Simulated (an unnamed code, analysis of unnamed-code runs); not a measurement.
# The hydrogen on a lattice site H_Cl in NaCl (Fm-3m) at charge 0, part 2 of 2

Wanted: the geometry of H_Cl at charge 0 in NaCl (Fm-3m), and the states that it brings. We take a cell of 64 host atoms with 1 Cl taken out and 1 H put in.

unnamed code; plane-wave PAW DFT, PBE; relaxation and single points of a defect supercell.

So far: Starting point; Geometry, PBE.

## (3) Levels and charges at this geometry

Level of this step: plane-wave PAW DFT, PBE; single point of a neutral defect supercell on the structure relaxed with PBE (unnamed code).

This run also reports how far each state near the gap is spread.

Input file q0.point/input.yaml:

```yaml
crystal:
  checkpoint: "../q0.relax_smeared.run"
  host: checkpoint
basis:
  ecutwfc: 420
  xc_grid: 2
hamiltonian:
  xc: pbe
kpoints:
  mp_grid: { grid: [1, 1, 1] }
scf:
  occupations: { method: fermi_dirac, width: 0.01 }
  max_iter: 60
output:
  forces: true
  eigenvalues: true
  charged_corrections:
    epsilon: 2.48
    static_epsilon: 6.54
    defect_position: [0.25, 0.5, 0.5]
  eigenstates: { localisation: true }
  populations: true
  band_densities: [{ bands: [v1, v1] }, { bands: [c1, c1] }]
  write_density: true
  write_potential: true
  volumetric_format: npy
checkpoint:
  read: "../q0.relax_smeared.run"
  write: "../q0.point.run"
  compress: false
  write_wavefunctions: false
  write_every: 100000
```

Run with:

```bash
$ dft run input.yaml --threads 4 --pin off --max-ram 14131MiB --backend cpu --events-out ev --progress --plain --runs-dir out
```

Numbers of over 12 decimals in the logs are rounded to 6 here.

What it wrote:

```text
[...]
crystal.checkpoint: the structure is that of <dir>, a `relax` run, at its step 5: its result, under pbe at a charge of 0 e; 64 atoms read, 0 with a starting moment; crystal.structure_sha256 for this input is
[...]
Crystal: 64 atoms, lattice volume = 1476.225 Å³
Basis set: ecut = 420 eV, 28887 PW (Γ), exchange–correlation on 160×160×160 points (8 copies of the dense FFT grid, shifted against one another)
Bands: 317, of which v1, the nominal top of the filled ones, is band 253 counted from 1 (252 counted from 0)
Symmetry: 1 space group operations
[...]
k-points: 1
[...]
Stability of the state it starts from, as read at its close in the unpolarized treatment: not read negative (Ritz values of 1 − χ₀K, real part plus size of imaginary part, from 1.0 to 1.3, by its mixing steps under no symmetry)
[...]
SCF iter   1: F=—  HF=-81158.525369 eV  |F-HF|=—  |Δ(HF+E_count)|=         —  Δρ=1.07e-6  dr2=1.70e-8  ethr=1.06e-11  ⟨swp⟩=4.0  Hψ=777  notcnv=0
[...]
SCF iter   2: F=-81158.525369 eV  HF=-81158.525369 eV  |F-HF|=5.14e-9  |Δ(HF+E_count)|=   6.61e-9  Δρ=5.16e-7  dr2=4.31e-9  ethr=3.36e-12  ⟨swp⟩=6.0  Hψ=1427  notcnv=0
SCF 1 converged in 2 iterations: F = -81158.525369 eV  dr2 = 4.31e-9
[...]
SCF converged after 2 iterations
Free energy (F): -81158.525369 eV
[...]
Internal energy: -81158.525369 eV  (E = F + TS)
E sigma→0 (E₀):  -81158.525369 eV
Fermi energy:    3.955839 eV
[...]
--- Forces (eV/Å), atoms counted from 1 ---
  atom   1  Na     0.00003947    -0.00014875     0.00006659
  atom   2  Na     0.00003108    -0.00016224     0.00027833
  [... 9 atoms left out ...]
  atom  12  Na     0.00001050     0.00177279    -0.00002343
  [... 6 atoms left out ...]
  atom  19  Na     0.00015770    -0.00025548    -0.00012858
  [... 4 atoms left out ...]
  atom  24  Cl     0.00001365     0.00015189    -0.00010423
  atom  25  Na     0.00018447    -0.00039829     0.00000355
  [... 1 atom left out ...]
  atom  27  Na    -0.00014240    -0.00029873     0.00027474
  atom  28  Na    -0.00008349     0.00136926    -0.00011779
  [... 2 atoms left out ...]
  atom  31  H      0.00021811    -0.00137359    -0.00017134
  [... 21 atoms left out ...]
  atom  53  Cl     0.00032000     0.00000302    -0.00029838
  [... 3 atoms left out ...]
  atom  57  Na    -0.00019679    -0.00032308    -0.00030404
  [... 4 atoms left out ...]
  atom  62  Cl    -0.00011489     0.00010402     0.00012992
  [... 2 atoms left out ...]
  max |Σ_I F_I| component: 2.24e-4 eV/Å
--- Band table (eV) ---
[...]
--- Löwdin populations: 64 sites ---
  site symbol       q [e]
     0     Na      8.2975
     1     Na      8.2967
  [... 9 atoms left out ...]
    11     Na      8.3133
  [... 6 atoms left out ...]
    18     Na      8.3139
  [... 4 atoms left out ...]
    23     Cl      7.6675
    24     Na      8.3140
  [... 1 atom left out ...]
    26     Na      8.3140
    27     Na      8.3146
  [... 2 atoms left out ...]
    30      H      1.5551
  [... 21 atoms left out ...]
    52     Cl      7.6674
  [... 3 atoms left out ...]
    56     Na      8.3139
  [... 4 atoms left out ...]
    61     Cl      7.6675
  [... 2 atoms left out ...]
  spilling = 0.002297 (of n_electrons = 506.000000)
--- Band densities, each state counted as filled ---
  window                                       electrons  max residual (eV)  cut levels
  bands: [v1, v1]                               2.000000             1.0e-9           0
  bands: [c1, c1]                               2.000000             1.8e-5           0
```

Elapsed: 7.2 s, on 4 threads of Arm Neoverse V2, shared host; peak memory 1.5 GiB.

States next to the filling edge at the first k-point, on the run's own zero (eigenstates.tsv). The participation number counts the atoms that a state is spread over, of 64; bands count from 0.

| spin | band | energy (eV) | occupation | participation | largest share on | share |
| --- | --- | --- | --- | --- | --- | --- |
| both | 247 | 0.564 | 2.00 | 12.0 | Cl23 | 0.21 |
| both | 248 | 0.564 | 2.00 | 11.9 | Cl23 | 0.22 |
| both | 249 | 0.774 | 2.00 | 28.7 | Cl15 | 0.09 |
| both | 250 | 0.774 | 2.00 | 28.7 | Cl63 | 0.09 |
| both | 251 | 0.774 | 2.00 | 28.6 | Cl23 | 0.09 |
| both | 252 | 2.035 | 2.00 | 1.7 | H31 | 0.76 |
| both | 253 | 5.876 | 0.00 | 61.2 | Na33 | 0.02 |
| both | 254 | 7.342 | 0.00 | 25.8 | H31 | 0.10 |
| both | 255 | 7.342 | 0.00 | 24.6 | H31 | 0.10 |
| both | 256 | 7.342 | 0.00 | 23.8 | Na19 | 0.10 |
| both | 257 | 7.710 | 0.00 | 35.5 | Na51 | 0.06 |

Under PBE at the zone centre alone, the highest filled state is spread over 2 of 64 atoms, and the lowest empty one, 3.84 eV above it, is spread over 61 of 64 atoms.

Löwdin populations of the atoms near the centre, and their excess over far atoms of the same element, which can also hold differences between inequivalent host sites (the log counts sites from 0):

| atom | distance from the centre (Å) | electrons | excess |
| --- | --- | --- | --- |
| H31 | 0.01 | 1.555 | - |
| Na28 | 2.71 | 8.315 | 0.018 |
| Na19 | 2.72 | 8.314 | 0.017 |
| Na57 | 2.72 | 8.314 | 0.017 |
| Na25 | 2.72 | 8.314 | 0.017 |
| Na27 | 2.73 | 8.314 | 0.017 |
| Na12 | 2.74 | 8.313 | 0.017 |
| Cl24 | 3.99 | 7.667 | 0.001 |

Smooth density of the highest filled band in the ac plane at fractional y = 0.500, through the centre, with atoms of Na and Cl and H within 0.45 Å of it.

Ten steps, logarithmic in the rise over the least value, from '0' (0.0 Å⁻³) to '9' (1.0 Å⁻³), each cell a mean:
```
00000000000000000000000000000000
00000000000000000000000000000000
00000000000000000000000000000000
00000000000000000000000000000000
00000000000000000100000000000001
00000000000000000100000000000000
11000000100000110000000000000000
00000000000000000000000000000000
00000122221100000000000000000000
00001234443210000000000000000000
00012456765321000000000000000000
01013579986421010000000000000000
00013468975421000000000000000000
00012345654310000000000000000000
00001223332110000000000000000000
00000111111000000000000000000000
11000000000000010000000000000000
01000000100000110000000000000000
00000000000000000100000000000001
00000000000000000000000000000000
00000000000000000000000000000000
00000000000000000000000000000000
00000000000000000000000000000000
00000000000000000000000000000000
```
Columns run along a (11.4 Å), rows up along c (11.4 Å). Atoms in or near the plane, at fractional coordinates: Na at (0.00, 0.00), Na at (0.25, 0.26), Cl at (0.00, 0.25), Cl at (0.25, 0.00), Na at (0.01, 0.50), Na at (0.25, 0.74), Cl at (0.00, 0.75), H at (0.25, 0.50), Na at (0.50, 0.00), Na at (0.75, 0.25), Cl at (0.50, 0.25), Cl at (0.75, 0.00), Na at (0.49, 0.50), Na at (0.75, 0.75) and more.

Smooth density of the lowest empty band in the ac plane at fractional y = 0.500, through the centre, with atoms of Na and Cl and H within 0.45 Å of it.

Ten steps, logarithmic in the rise over the least value, from '0' (0.00 × 1e-2 Å⁻³) to '9' (3.84 × 1e-2 Å⁻³), each cell a mean:
```
42232045552123233233204555202323
23332113320233322333211332023332
22333221112333322233332112233322
10123333333332111112333333332101
53113332223320245521233222332035
44202213422210345640232443221156
43102212211210344520232342231145
21011110001110012102333223332102
11111000000011111223333223333321
22110012321001222333321011123332
11100246753100111233202444112332
41000369985200034223114545302323
31000368974200023233104555202322
21100134542001112333211232023332
22110001100001122233332112233332
00011100000111000122333333333210
32001210001210133311333222332024
34202213422210344530232453231155
54212322322320356630232332231156
32023332233321034301333323332113
11233332223333211122333223333211
23333210101233332333321111123333
22332024541133322233202454113332
53232145453023245223214545302324
```
Columns run along a (11.4 Å), rows up along c (11.4 Å). Atoms in or near the plane, at fractional coordinates: Na at (0.00, 0.00), Na at (0.25, 0.26), Cl at (0.00, 0.25), Cl at (0.25, 0.00), Na at (0.01, 0.50), Na at (0.25, 0.74), Cl at (0.00, 0.75), H at (0.25, 0.50), Na at (0.50, 0.00), Na at (0.75, 0.25), Cl at (0.50, 0.25), Cl at (0.75, 0.00), Na at (0.49, 0.50), Na at (0.75, 0.75) and more.

Electrostatic potential energy in the ac plane at fractional y = 0.500, through the centre, with atoms of Na and Cl and H within 0.45 Å of it. With pseudopotentials it is smooth inside the atoms' cores, unlike the true potential.

Values in eV, 13 rows by 16 columns, each cell a mean:
```
-21   2   5 -19 -26   1   4 -14 -20   3   5 -19 -26   1   4 -12
  4   6   7   5   5   7   7   5   4   6   7   5   4   6   7   5
-25   1   5  -8 -14   3   5 -19 -24   2   4 -12 -19   2   5 -17
-39  -3   3 -26 -38   0   3 -31 -38  -1   4 -23 -33   1   4 -28
  2   6   6   3   2   5   6   3   2   6   6   4   3   6   7   4
-10   2   7   6   6   7   4  -7  -6   5   6  -8 -13   4   6  -2
-46  -5   6  -2 -11   7   2 -37 -34   3   3 -34 -43  -3   4 -20
 -1   4   7   7   7   7   5   0   0   6   7  -1  -4   6   6   2
 -4   5   5  -2  -4   4   6  -2  -4   6   6   1  -1   5   6  -1
-44  -5   3 -29 -42   0   3 -36 -43  -2   3 -29 -41   0   3 -33
-13   4   5  -1  -3   4   6  -9 -13   4   5  -4  -8   4   6  -7
  3   6   7   4   3   7   6   4   3   6   7   4   3   6   6   4
-33   0   4 -28 -37  -1   4 -23 -31   1   4 -28 -37  -2   4 -21
```
Columns run along a (11.4 Å; values clipped at the 3rd and 97th percentile), rows up along c (11.4 Å). Atoms in or near the plane, at fractional coordinates: Na at (0.00, 0.00), Na at (0.25, 0.26), Cl at (0.00, 0.25), Cl at (0.25, 0.00), Na at (0.01, 0.50), Na at (0.25, 0.74), Cl at (0.00, 0.75), H at (0.25, 0.50), Na at (0.50, 0.00), Na at (0.75, 0.25), Cl at (0.50, 0.25), Cl at (0.75, 0.00), Na at (0.49, 0.50), Na at (0.75, 0.75) and more.

From the caveats of place-levels on the PBE run of this state at the zone centre alone, each cut to its opening words:

- charge 0: its only k-point is the zone centre, where a defect's energies can be off by tenths of an eV or more

## (4) Summary of results

* charge: 0
* total moment: none, the run has no spin polarisation
* energy gained in the first finished relaxation of this state as set up: 0.25 eV, from the randomly displaced start
* largest displacement from the ideal sites: 0.13 Å
* neighbours of H31: Na 2.71, Na 2.72, Na 2.72, Na 2.72, Na 2.72, Na 2.74 Å
* move of H31 off its site: 0.01 Å
* highest filled state at the first k-point: spread over 2 of 64 atoms
* lowest empty state at the first k-point: 3.84 eV above it, spread over 61 of 64 atoms

**Reading.** At charge 0 the cell relaxes by 0.25 eV from its start (a figure that depends in part on that start) in its first finished relaxation; after the last one (PBE) atoms stand up to 0.13 Å from the ideal sites; at the first k-point the highest filled state is spread over 2 of 64 atoms and the lowest empty one lies 3.84 eV above it. place-levels (PBE) holds charge 0 at 0 μB, and puts (0/−1) at 5.04 eV (with band filling) above the valence top, with a gap of 5.00 eV. The energy fell by 0.252 eV from the randomly displaced start; against the sites as typed, Na28 ends farthest off, by 0.13 Å, once the mean shift is taken out. Limits: sampling at the zone centre alone can move energies of charged and open-shell states by tenths of an eV or more in cells of this size; PBE makes the gap too small and tends to spread out bound carriers.

[Logs are printed without paths, hosts, clocks, repeated set-up lines and the standing remarks that a program may print on its own settings, such as how far it seeks lower states.]

[Hosts, paths, dates, database ids (printed as entryN), source tags and the programs' standing remarks are cut or masked in the printed files.]

[A defect's name tells the site on which it was built; relaxed atoms can leave that site.]

[For some hosts the program warned that the k-mesh of the response run may be too coarse for force constants and the static dielectric constant; such warnings are not shown here.]
